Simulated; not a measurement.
# Cs2HgSe2 (Pbam): G0W0 under other settings

A base run on Cs2HgSe2 (Pbam), then changed inputs.

Calculated with an electronic-structure code; G0W0 on PBE, plane waves, PAW; PAW set soft_1.

This is a report of a sequence of runs, with most program output left out.

**1. The structure**

It takes space group Pbam (No. 55, orthorhombic). Conventional cell: a = 8.185 Å, b = 10.330 Å, c = 4.711 Å, α = 90.00°, β = 90.00°, γ = 90.00°. Nearest to Cs lie 6 Se at 3.66 to 3.72 Å and 1 Cs at 3.87 Å. Hg has 2 Se at 2.41 Å nearest. Nearest to Se lie 1 Hg at 2.41 Å and 6 Cs at 3.66 to 3.72 Å. Farther neighbours and most contacts between anions are not listed.

The cell and positions come from the Crystallography Open Database and are kept as given unless a step says otherwise. Spin-orbit coupling is left out unless a step names it.

**2. The base run: 2×2×2 mesh, 904 empty bands, screening to 100 eV, PAW set soft_1 files**

G0W0 replaces the xc potential by the self-energy, built once from these orbitals. Only a window of levels is corrected, while the sums run over the empty bands that the input names. This step takes PAW set soft_1 files.

Contents of input.yaml:

```yaml
crystal:
  lattice:
    - [8.1849, 0.0, 0.0]
    - [0.0, 10.3302, 0.0]
    - [0.0, 0.0, 4.7112]
  atoms:
    - { symbol: Cs, position: [0.39222, 0.83311, 0.5] }
    - { symbol: Cs, position: [0.60778, 0.16689, 0.5] }
    - { symbol: Cs, position: [0.89222, 0.66689, 0.5] }
    - { symbol: Cs, position: [0.10778, 0.33311, 0.5] }
    - { symbol: Hg, position: [0.5, 0.5, 0.0] }
    - { symbol: Hg, position: [0.0, 0.0, 0.0] }
    - { symbol: Se, position: [0.23025, 0.59445, 0.0] }
    - { symbol: Se, position: [0.76975, 0.40555, 0.0] }
    - { symbol: Se, position: [0.73025, 0.90555, 0.0] }
    - { symbol: Se, position: [0.26975, 0.09445, 0.0] }
kpoints:
  mp_grid: { grid: [2, 2, 2] }
hamiltonian:
  xc: pbe
  pseudopotentials: { kind: paw, paw: { folder: soft_1 } }
scf:
  occupations: { method: fixed }
gw:
  n_empty_bands: 904
  ecut_chi: 100
  qp_bands: [v3, c3]
  qp_kpoints: band_edges
  screening: { model: contour_deformation }
```

Started as:

```sh
$ dft run input.yaml --threads 2 --pin off --max-ram 92160MiB --backend cuda --events-out ev --progress --plain --runs-dir out --devices 1 --max-vram 13GiB
```

The job ended after 44 s (1 × NVIDIA H100 80GB HBM3 (shared by 6 runs) with 2 threads of AMD EPYC 7R13 (Zen 3), shared host; peak memory 3.6 GiB).

This step gave:

```
bands summed                                 : 974
RPA ε∞ on this mesh (eigenvalues)            : 3.632, 3.676, 4.640
plane waves in the screening matrix          : 923
q-points in the mesh                         : 8
G0W0 gap on the mesh                         : 3.420 eV
k of the valence top                         : -0.5, 0, 0
k of the conduction bottom                   : 0, 0, 0
starting gap on the mesh                     : 1.999 eV
Z at the valence top                         : 0.7492
Z at the conduction bottom                   : 0.8016
least direct G0W0 gap on the computed points : 3.454 eV
```

The gap on the mesh goes from 2.00 eV to 3.42 eV, a correction of +1.42 eV. Between the two edge states, bare exchange in place of the xc potential would open the gap by 6.52 eV, and correlation takes back 5.10 eV.

**3. Variant: potentials**

Other atomic data (norm-conserving) test the pseudisation: the cutoff goes from 420 to 1170.09 eV, with the same valence electrons.

This step: G0W0 on PBE, plane waves, norm-conserving pseudopotentials.

input.yaml, as its differences from that of step 2:

```diff
@@ -20,3 +20,3 @@
   xc: pbe
-  pseudopotentials: { kind: paw, paw: { folder: soft_1 } }
+  pseudopotentials: { kind: nc }
 scf:
```

Elapsed: 80 s, on 1 × NVIDIA H100 80GB HBM3 (shared by 6 runs) with 2 threads; peak memory 8.1 GiB.

The G0W0 gap on the mesh is 3.398 eV.

Against the base:

```tsv
setting	base	variant
files	PAW set soft_1	norm-conserving
```

```tsv
quantity	variant	base
starting gap on the mesh	1.988	1.999
G0W0 gap on the mesh	3.398	3.420
least direct G0W0 gap on the computed points	3.433	3.454
Z at the valence top	0.749	0.749
Z at the conduction bottom	0.802	0.802
```

**4. Variant: potentials**

This step: G0W0 on PBE, plane waves, PAW.

input.yaml, as its differences from that of step 3:

```diff
@@ -20,3 +20,3 @@
   xc: pbe
-  pseudopotentials: { kind: nc }
+  pseudopotentials: { kind: paw, source: dft }
 scf:
```

Run time: 65 s. Hardware: 1 × NVIDIA H100 80GB HBM3 (shared by 6 runs) with 2 threads; peak memory 5.2 GiB; 1.7 min of CPU time.

The G0W0 gap on the mesh is 3.417 eV.

Against the base:

```tsv
setting	base	variant
files	PAW set soft_1	hard PAW
```

```tsv
quantity	variant	base
starting gap on the mesh	2.001	1.999
G0W0 gap on the mesh	3.417	3.420
least direct G0W0 gap on the computed points	3.451	3.454
Z at the valence top	0.749	0.749
Z at the conduction bottom	0.802	0.802
```

**5. Variant: frequency model**

A plasmon pole stands in for the full frequency dependence of the screening; this run shows what that costs in accuracy.

This step: G0W0 on PBE, plane waves, PAW; PAW set soft_1.

input.yaml, as its differences from that of step 4:

```diff
@@ -20,3 +20,3 @@
   xc: pbe
-  pseudopotentials: { kind: paw, source: dft }
+  pseudopotentials: { kind: paw, paw: { folder: soft_1 } }
 scf:
@@ -28,2 +28,2 @@
   qp_kpoints: band_edges
-  screening: { model: contour_deformation }
+  screening: { model: godby_needs }
```

Run time: 2.9 min. Hardware: 1 × NVIDIA H100 80GB HBM3 (shared by 6 runs) with 2 threads; peak memory 3.5 GiB; 4.7 min of CPU time.

The G0W0 gap on the mesh is 3.475 eV.

Against the base:

```tsv
setting	base	variant
frequency model	contour deformation	plasmon pole
```

```tsv
quantity	variant	base
starting gap on the mesh	1.999	1.999
G0W0 gap on the mesh	3.475	3.420
least direct G0W0 gap on the computed points	3.514	3.454
Z at the valence top	0.784	0.749
Z at the conduction bottom	0.822	0.802
```

**6. Outcome**

| Quantity | Value |
| --- | --- |
| base | 3.42 eV, 44 s |
| potentials | 3.40 eV, 80 s |
| potentials | 3.42 eV, 65 s |
| frequency model | 3.47 eV, 2.9 min |

What this shows: Potentials: the gap moves by −0.02 eV (the plane-wave cutoff goes from 420 to 1170.09 eV). Potentials: the gap moves by −0.003 eV (the plane-wave cutoff goes from 420 to 690 eV). Frequency model: the gap moves by +0.05 eV and the time by a factor of 3.9. All runs here use a coarse mesh and modest cutoffs; they test settings and are not final values. The 2×2×2 mesh is coarse for this cell (its supercell is 9 Å along the shortest edge). The RPA ε∞ on it, from the PBE start, is 3.63, 3.68 and 4.64; such meshes misread the long-range screening, most where the gap is narrow. The many-body steps are scalar-relativistic: spin-orbit coupling is not in them.

[Paths, hosts, dates, memory and timing lines, banners, echoed tables and standing remarks are left out of the program output.]

[Logs are printed without paths, hosts, clocks, repeated set-up lines and the standing remarks that a program may print on its own settings, such as how far it seeks lower states.]

[Runs of the session that timed out or met a known fault of the program may be left out.]

[Cells called generated may have been cut or substituted from an entry of the Crystallography Open Database or the Materials Project.]

[Hosts, paths, dates, database ids (printed as entryN), source tags and the programs' standing remarks are cut or masked in the printed files.]
